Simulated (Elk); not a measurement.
# Does SrFeO3 carry moments in Elk?, part 2 of 2

Aim: find out whether SrFeO3 carries moments when they start parallel, and what they gain.

Elk 11.2.3 (patched build); PBE with U = 4.50 eV on Fe d; all-electron APW+lo, Dirac cores, scalar-relativistic bands.

So far. Step 2 (Run 1 (ferro +)): After 25 cycles the largest moment stands at 3.69 μB.

## 3. Start 2: no spin polarisation

A run without seeds gives the energy of the state without moments.

elk.in reads:

```
tasks
  0

xctype
  20

rgkmax
  7.0

nempty
  12

swidth
  0.000735

epsengy
  1e-05

maxscl
  100

lmaxi
  3

sppath
  './'

avec
  7.23540945153 0.00000000000 0.00000000000
  0.00000000000 7.23540945153 0.00000000000
  0.00000000000 0.00000000000 7.23540945153

atoms
  3
  'Sr.in'
  1
  0.0000000000 0.0000000000 0.0000000000   0.000000 0.000000 0.000000
  'Fe.in'
  1
  0.5000000000 0.5000000000 0.5000000000   0.000000 0.000000 0.000000
  'O.in'
  3
  0.0000000000 0.5000000000 0.5000000000   0.000000 0.000000 0.000000
  0.5000000000 0.0000000000 0.5000000000   0.000000 0.000000 0.000000
  0.5000000000 0.5000000000 0.0000000000   0.000000 0.000000 0.000000

ngridk
  8 8 8

dft+u
  1 1
  2 2 0.165372 0.000000
```

Command:

```
$ OMP_NUM_THREADS=2 elk
```

Numbers of over 12 decimals in the logs are rounded to 6 here.

The log of the run:

```text
Warning(gndstate): forces or DFT+U at lmaxo under 8 : 6
  [figures from our tests cut]: type lmaxo 8 and lmaxapw 10

--- INFO.OUT ---
┌─────────────────────────┐
│ Elk code version 11.2.3 │
└─────────────────────────┘

All units are atomic (Hartree, Bohr, etc.)

┌─────────────────────────────────────────────────┐
│ Ground-state run starting from atomic densities │
└─────────────────────────────────────────────────┘

Lattice vectors :
   7.235409452       0.000000000       0.000000000
   0.000000000       7.235409452       0.000000000
   0.000000000       0.000000000       7.235409452

Species : 1 (Sr)
 parameters loaded from : Sr.in
 name : strontium
 nuclear charge    :   -38.00000000
 electronic charge :    38.00000000
 atomic mass :    159721.4892
 muffin-tin radius :    2.600000000
 number of radial points in muffin-tin :   1193
 inner part over the whole radius :   0.9909106339E-02
 number on inner part of muffin-tin    :    847
 approximate nuclear radius :   0.8067967193E-04
 number of mesh points to nuclear radius :    415
 atomic positions (lattice), magnetic fields (Cartesian) :
  1 :   0.00000000  0.00000000  0.00000000    0.00000000  0.00000000  0.00000000

Species : 2 (Fe)
 parameters loaded from : Fe.in
 name : iron
 nuclear charge    :   -26.00000000
 electronic charge :    26.00000000
 atomic mass :    101799.2075
 muffin-tin radius :    2.038688415
 number of radial points in muffin-tin :    993
 inner part over the whole radius :   0.9910363824E-02
 number on inner part of muffin-tin    :    697
 approximate nuclear radius :   0.7160107270E-04
 number of mesh points to nuclear radius :    335
 atomic positions (lattice), magnetic fields (Cartesian) :
  1 :   0.50000000  0.50000000  0.50000000    0.00000000  0.00000000  0.00000000

Species : 3 (O)
 parameters loaded from : O.in
 name : oxygen
 nuclear charge    :   -8.000000000
 electronic charge :    8.000000000
 atomic mass :    29165.12205
 muffin-tin radius :    1.529016311
 number of radial points in muffin-tin :    593
 inner part over the whole radius :   0.9975473927E-02
 number on inner part of muffin-tin    :    406
 approximate nuclear radius :   0.5115538663E-04
 number of mesh points to nuclear radius :    175
 atomic positions (lattice), magnetic fields (Cartesian) :
  1 :   0.00000000  0.50000000  0.50000000    0.00000000  0.00000000  0.00000000
  2 :   0.50000000  0.00000000  0.50000000    0.00000000  0.00000000  0.00000000
  3 :   0.50000000  0.50000000  0.00000000    0.00000000  0.00000000  0.00000000

Total number of atoms per unit cell :    5
Total muffin-tin volume :    154.0357206
 ratio of muffin-tin to unit cell volume :   0.4066606083

Spin treatment :
 spin-unpolarised

Number of Bravais lattice symmetries :   48
Number of crystal symmetries         :   48
Crystal has inversion symmetry
Real symmetric eigensolver will be used

k-point grid :      8     8     8
k-point offset :    0.000000000       0.000000000       0.000000000
k-point set is reduced with full crystal symmetry group
Total number of k-points :       35

Muffin-tin radius times maximum |G+k| :    7.000000000
 using average radius
Maximum |G+k| for APW functions       :    3.793734710
Maximum (1/2)|G+k|²                   :    7.196211524
Maximum |G| for potential and density :    12.00000000
Constant for pseudocharge density :    8
 order of it for each species :   15  15  15
 order of it for pair densities of each species (exact exchange by exxq0 0: 15) :   15  12   5
Radial integration step length :    1

G-vector grid sizes :     28    28    28
Number of G-vectors :    11067

Maximum angular momentum used for
 APW functions            :    8
 outer part of muffin-tin :    6
 inner part of muffin-tin :    3

Number of empty states         :     60
Total number of valence states :     83
Total number of core states    :     44

Third-order local-orbitals added for an l without core states : T
Total number of local-orbitals :     55

Exchange-correlation functional :     20     0     0
 Perdew-Burke-Ernzerhof, Phys. Rev. Lett. 77, 3865 (1996)
 gradient requirement :    1
 generalised gradient approximation (GGA)

DFT+U calculation
 fully localised limit (FLL)
 see Phys. Rev. B 52, R5467 (1995)
 species : 2 (Fe), l = 2, U =   0.16537200, J =   0.00000000

Smearing type :    3
 Fermi-Dirac
Smearing width :   0.7350000000E-03
Effective electronic temperature (K) :    232.0946432

Mixing type :    3
 Broyden mixing, J. Phys. A: Math. Gen. 17, L317 (1984)

Kohn-Sham potential initialised from atomic data

┌──────────────────────────────┐
│ Self-consistent loop started │
└──────────────────────────────┘

┌─────────────────┐
│ Loop number : 1 │
└─────────────────┘

Energies :
 Fermi                       :     0.164820
 sum of occupied eigenvalues :     -2727.7349573440
 electron kinetic            :      4784.6965895660
 core electron kinetic       :      4553.7213940958
 Coulomb                     :     -9277.1649449902
 Coulomb potential           :     -7275.2544108775
 nuclear-nuclear             :     -659.97597515106
 electron-nuclear            :     -9974.7636429734
 Hartree                     :      1357.5746731343
 Madelung                    :     -5639.5377395514
 xc potential                :     -237.17713603253
 exchange                    :     -182.65249670264
 correlation                 :     -3.917873
 DFT+U                       :     0.201256
 electron entropic           :    -0.49809215677637E-03
 total energy                :     -4678.8379676777

Density of states at Fermi energy :    302.6295201
 (states/Hartree/unit cell)

Estimated indirect band gap :   0.4108928460E-03
 from k-point 9 to k-point 19
Estimated direct band gap   :   0.4793932437E-03
 at k-point 19

Charges :
 core                        :    44.00000000
 valence                     :    44.00000000
 interstitial                :    6.991072477
 muffin-tins (core leakage)
  species : 1 (Sr)
   atom 1                    :    35.92290683     (  0.2927481793E-04)
  species : 2 (Fe)
   atom 1                    :    22.91606033     ( -0.2164178845E-06)
  species : 3 (O)
   atom 1                    :    7.389986787     ( -0.9383394506E-08)
   atom 2                    :    7.389986787     ( -0.9383394506E-08)
   atom 3                    :    7.389986787     ( -0.9383394506E-08)
 total in muffin-tins        :    81.00892752
 total calculated charge     :    87.99949083
 total charge                :    88.00000000
 error                       :   0.5091738850E-03

[... earlier loops left out ...]

┌──────────────────┐
│ Loop number : 33 │
└──────────────────┘

Energies :
 Fermi                       :     0.240671
 sum of occupied eigenvalues :     -2717.2155029108
 electron kinetic            :      4790.5096082327
 core electron kinetic       :      4553.0126959833
 Coulomb                     :     -9282.3648295487
 Coulomb potential           :     -7265.0608155285
 nuclear-nuclear             :     -659.97597515106
 electron-nuclear            :     -9995.1984626947
 Hartree                     :      1372.8096082971
 Madelung                    :     -5649.8344217844
 xc potential                :     -242.66429561497
 exchange                    :     -182.84983466427
 correlation                 :     -3.939910
 DFT+U                       :     0.303675
 electron entropic           :    -0.65657803095682E-03
 total energy                :     -4678.3419474197

Density of states at Fermi energy :    389.9499265
 (states/Hartree/unit cell)

Estimated indirect band gap :   0.1890099753E-03
 from k-point 30 to k-point 11
Estimated direct band gap   :   0.9177954138E-03
 at k-point 30

Charges :
 core                        :    44.00000000
 valence                     :    44.00000000
 interstitial                :    7.128930157
 muffin-tins (core leakage)
  species : 1 (Sr)
   atom 1                    :    36.02240609     (  0.2834120757E-04)
  species : 2 (Fe)
   atom 1                    :    24.12224114     ( -0.2164208208E-06)
  species : 3 (O)
   atom 1                    :    6.908807537     ( -0.3219323919E-08)
   atom 2                    :    6.908807537     ( -0.3219323919E-08)
   atom 3                    :    6.908807537     ( -0.3219323919E-08)
 total in muffin-tins        :    80.87106984
 total calculated charge     :    87.99969776
 total charge                :    88.00000000
 error                       :   0.3022373379E-03

┌──────────────────────────────┐
│ Self-consistent loop stopped │
└──────────────────────────────┘

Warning : forces or DFT+U at lmaxo under 8 : 6

Wrote STATE.OUT
```

The job ended after 3.6 min (2 threads of Arm Neoverse V2, shared host; peak memory 0.22 GiB; 7.1 min of CPU time).

This step gave:

```
density of states at the Fermi level : 14.33 states/eV/cell
final state                          : non-magnetic (no spin polarisation)
```

It lies 2690 meV a seeded atom over the first start.

## 4. The states side by side

These are free energies at a smearing of 0.02 eV, so its entropy term is in the differences. They are divided by the number of seeded atoms, so that cells of unlike size compare.

Orders:

```
               start    final state  typed order kept  energy over the lowest (meV a seeded atom)  largest sphere moment (μB)  net moment (μB a primitive cell)  DOS at the Fermi level (states/eV a primitive cell)  mesh matched  CPU time (s)
             ferro +  ferromagnetic               yes                                           0                       3.692                                 4                                               0.2036           yes         945.8
no spin polarisation   non-magnetic                 -                                        2690                           0                                 0                                                14.33           yes         425.3
```

## 5. Orbital moments

Orbital moments arise only with spin–orbit coupling, and measured moments hold them.

The run goes on from the saved lowest state, with the moments along the z axis of the cell.

elk.in, as its differences from that of step 3:

```diff
@@ -1,3 +1,4 @@
 tasks
-  0
+  1
+  15
 
@@ -15,2 +16,5 @@
 
+reducebf
+  0.6
+
 epsengy
@@ -23,2 +27,11 @@
   3
+
+spinpol
+  .true.
+
+spinorb
+  .true.
+
+cmagz
+  .true.
 
@@ -39,3 +52,3 @@
   1
-  0.5000000000 0.5000000000 0.5000000000   0.000000 0.000000 0.000000
+  0.5000000000 0.5000000000 0.5000000000   0.000000 0.000000 -0.000400
   'O.in'
```

Command:

```
$ OMP_NUM_THREADS=2 elk
```

The log of the run:

```text
Warning(gndstate): forces or DFT+U at lmaxo under 8 : 6
  [figures from our tests cut]: type lmaxo 8 and lmaxapw 10
Warning(chksvso): spin-orbit splittings by the second variation are low [figures from our tests cut]: local-orbitals by j (lorbdm 7 and 8, zora) mend levels alone

--- INFO.OUT ---
┌─────────────────────────┐
│ Elk code version 11.2.3 │
└─────────────────────────┘

All units are atomic (Hartree, Bohr, etc.)

┌──────────────────────────────────────────┐
│ Ground-state run resuming from STATE.OUT │
└──────────────────────────────────────────┘

Lattice vectors :
   7.235409452       0.000000000       0.000000000
   0.000000000       7.235409452       0.000000000
   0.000000000       0.000000000       7.235409452

Species : 1 (Sr)
 parameters loaded from : Sr.in
 name : strontium
 nuclear charge    :   -38.00000000
 electronic charge :    38.00000000
 atomic mass :    159721.4892
 muffin-tin radius :    2.600000000
 number of radial points in muffin-tin :   1193
 inner part over the whole radius :   0.9909106339E-02
 number on inner part of muffin-tin    :    847
 approximate nuclear radius :   0.8067967193E-04
 number of mesh points to nuclear radius :    415
 atomic positions (lattice), magnetic fields (Cartesian) :
  1 :   0.00000000  0.00000000  0.00000000    0.00000000  0.00000000  0.00000000

Species : 2 (Fe)
 parameters loaded from : Fe.in
 name : iron
 nuclear charge    :   -26.00000000
 electronic charge :    26.00000000
 atomic mass :    101799.2075
 muffin-tin radius :    2.038688415
 number of radial points in muffin-tin :    993
 inner part over the whole radius :   0.9910363824E-02
 number on inner part of muffin-tin    :    697
 approximate nuclear radius :   0.7160107270E-04
 number of mesh points to nuclear radius :    335
 atomic positions (lattice), magnetic fields (Cartesian) :
  1 :   0.50000000  0.50000000  0.50000000    0.00000000  0.00000000  0.00000000

Species : 3 (O)
 parameters loaded from : O.in
 name : oxygen
 nuclear charge    :   -8.000000000
 electronic charge :    8.000000000
 atomic mass :    29165.12205
 muffin-tin radius :    1.529016311
 number of radial points in muffin-tin :    593
 inner part over the whole radius :   0.9975473927E-02
 number on inner part of muffin-tin    :    406
 approximate nuclear radius :   0.5115538663E-04
 number of mesh points to nuclear radius :    175
 atomic positions (lattice), magnetic fields (Cartesian) :
  1 :   0.00000000  0.50000000  0.50000000    0.00000000  0.00000000  0.00000000
  2 :   0.50000000  0.00000000  0.50000000    0.00000000  0.00000000  0.00000000
  3 :   0.50000000  0.50000000  0.00000000    0.00000000  0.00000000  0.00000000

Total number of atoms per unit cell :    5
Total muffin-tin volume :    154.0357206
 ratio of muffin-tin to unit cell volume :   0.4066606083

Spin treatment :
 spin-polarised
 spin-orbit coupling
 global magnetic field (Cartesian) :    0.000000000       0.000000000       0.000000000
 collinear magnetisation in z-direction

Number of Bravais lattice symmetries :   48
Number of crystal symmetries         :    8
Crystal has inversion symmetry
Real symmetric eigensolver will be used

k-point grid :      8     8     8
k-point offset :    0.000000000       0.000000000       0.000000000
k-point set is reduced with full crystal symmetry group
Total number of k-points :       90

Muffin-tin radius times maximum |G+k| :    7.000000000
 using average radius
Maximum |G+k| for APW functions       :    3.793734710
Maximum (1/2)|G+k|²                   :    7.196211524
Maximum |G| for potential and density :    12.00000000
Constant for pseudocharge density :    8
 order of it for each species :   15  15  15
 order of it for pair densities of each species (exact exchange by exxq0 0: 15) :   15  12   5
Radial integration step length :    1

G-vector grid sizes :     28    28    28
Number of G-vectors :    11067

Maximum angular momentum used for
 APW functions            :    8
 outer part of muffin-tin :    6
 inner part of muffin-tin :    3

Number of empty states         :     60
Total number of valence states :    166
Total number of core states    :     44

Third-order local-orbitals added for an l without core states : T
Total number of local-orbitals :     55

Exchange-correlation functional :     20     0     0
 Perdew-Burke-Ernzerhof, Phys. Rev. Lett. 77, 3865 (1996)
 gradient requirement :    1
 generalised gradient approximation (GGA)

DFT+U calculation
 fully localised limit (FLL)
 see Phys. Rev. B 52, R5467 (1995)
 species : 2 (Fe), l = 2, U =   0.16537200, J =   0.00000000

Smearing type :    3
 Fermi-Dirac
Smearing width :   0.7350000000E-03
Effective electronic temperature (K) :    232.0946432

Mixing type :    3
 Broyden mixing, J. Phys. A: Math. Gen. 17, L317 (1984)

Potential read in from STATE.OUT

┌──────────────────────────────┐
│ Self-consistent loop started │
└──────────────────────────────┘

[... earlier loops left out ...]

┌──────────────────┐
│ Loop number : 19 │
└──────────────────┘

Energies :
 Fermi                       :     0.256133
 sum of occupied eigenvalues :     -2717.9753579147
 electron kinetic            :      4790.8446395142
 core electron kinetic       :      4552.9581074168
 Coulomb                     :     -9282.7051234109
 Coulomb potential           :     -7265.9593895278
 nuclear-nuclear             :     -659.97597515106
 electron-nuclear            :     -9994.9528252490
 Hartree                     :      1372.2236769891
 Madelung                    :     -5649.7254286470
 xc potential                :     -242.55934933710
 xc effective B-field        :    -0.301259
 external B-field            :      0.000000
 exchange                    :     -183.00650082950
 correlation                 :     -3.927762
 DFT+U                       :     0.352264
 electron entropic           :    -0.12392433771050E-04
 total energy                :     -4678.4424950565
 (external B-field energy excluded from total)

Density of states at Fermi energy :    5.599703678
 (states/Hartree/unit cell)

Estimated indirect band gap :   0.4116905377E-02
 from k-point 23 to k-point 28
Estimated direct band gap   :   0.1948415496E-01
 at k-point 86

Charges :
 core                        :    44.00000000
 valence                     :    44.00000000
 interstitial                :    7.195394856
 muffin-tins (core leakage)
  species : 1 (Sr)
   atom 1                    :    36.03259319     (  0.2842009587E-04)
  species : 2 (Fe)
   atom 1                    :    23.95480977     ( -0.2164204354E-06)
  species : 3 (O)
   atom 1                    :    6.939082482     ( -0.2378400588E-08)
   atom 2                    :    6.939082482     ( -0.2378400588E-08)
   atom 3                    :    6.939037219     ( -0.2374656471E-08)
 total in muffin-tins        :    80.80460514
 total calculated charge     :    87.99962000
 total charge                :    88.00000000
 error                       :   0.3799958877E-03

Moments :
 interstitial                :   0.1365266532
 muffin-tins
  species : 1 (Sr)
   atom 1                    :   0.8999618875E-02
  species : 2 (Fe)
   atom 1                    :    3.689459581
  species : 3 (O)
   atom 1                    :   0.5448907795E-01
   atom 2                    :   0.5448907795E-01
   atom 3                    :   0.5378218618E-01
 total in muffin-tins        :    3.861219542
 total moment                :    3.997746195

┌──────────────────────────────┐
│ Self-consistent loop stopped │
└──────────────────────────────┘

Warning : forces or DFT+U at lmaxo under 8 : 6

Wrote STATE.OUT
```

It took 23 min on 2 threads; peak memory 0.32 GiB; 45 min of CPU time.

Spin moment in the muffin-tin sphere by atom:

```
atom  spin moment in the muffin-tin sphere (μB)
 Sr1                                       0.01
 Fe2                                       3.69
  O3                                       0.05
  O4                                       0.05
  O5                                       0.05
```

Numbers from this step:

```yaml
density_of_states_at_the_fermi_level: 0.2058 states/eV/cell
moment_between_the_spheres: 0.1365 μB
magnetization: 3.998 μB
final_state: ferromagnetic
```

Orbital moment <L> in the sphere by atom:

```
atom  x (μB)  y (μB)   z (μB)    size
 Sr1  0.0000  0.0000   0.0001  0.0001
 Fe2  0.0000  0.0000   0.0091  0.0091
  O3  0.0000  0.0000   0.0026  0.0026
  O4  0.0000  0.0000   0.0026  0.0026
  O5  0.0000  0.0000  -0.0007  0.0007
```

## 6. What came out

```
lower run                                                            : with moments
largest site moment                                                  : 3.69 μB
run without spin seeds, over the lowest                              : 2690 meV a seeded atom
with spin–orbit coupling: largest spin moment and its orbital moment : 3.69 and 0.00908 μB
```

The crystal holds moments, up to 3.69 μB, and gains 2690 meV a seeded atom by them. Under a U a spinless open shell is left with part-filled orbitals, which the U penalises, so its energy is no clean measure of what the moments gain. The orbital moment is almost quenched. No antiferromagnetic order was tried, so the session says nothing on how the moments order. Computed site moments are spin alone, inside the muffin-tin sphere; measured ones also hold the orbital part and what lies outside the sphere, and fluctuations can lower them. With a GGA and lmaxo under 10 this build's totals carry angular errors that reach some ten meV an atom in oxides, so smaller differences are in doubt. Under a U a part-filled d shell can order its orbitals; no such lower state was searched for, and the cell's symmetry can forbid it.

Calculation against experiment:

| quantity | measured | PBE with U = 4.50 eV on Fe d |
| --- | --- | --- |
| moment (Fe) (μB) | 2.96 | 3.69 (+24.7 %) |

Measured values from arxiv:1207.0921 (2012).

How well it matches: The moment is off by +24.7 %. No cell relaxation is part of this session.

[Logs and program files are shortened in this print: banners, set-up blocks, solver, clock and traceback lines can be left out without a mark of their own.]

[Logs are printed without paths, hosts, clocks, repeated set-up lines and the standing remarks that a program may print on its own settings, such as how far it seeks lower states.]

[Hosts, paths, dates, database ids (printed as entryN), source tags and the programs' standing remarks are cut or masked in the printed files.]

[Where a cell is said to come from a database of computed structures, the database is the Materials Project.]
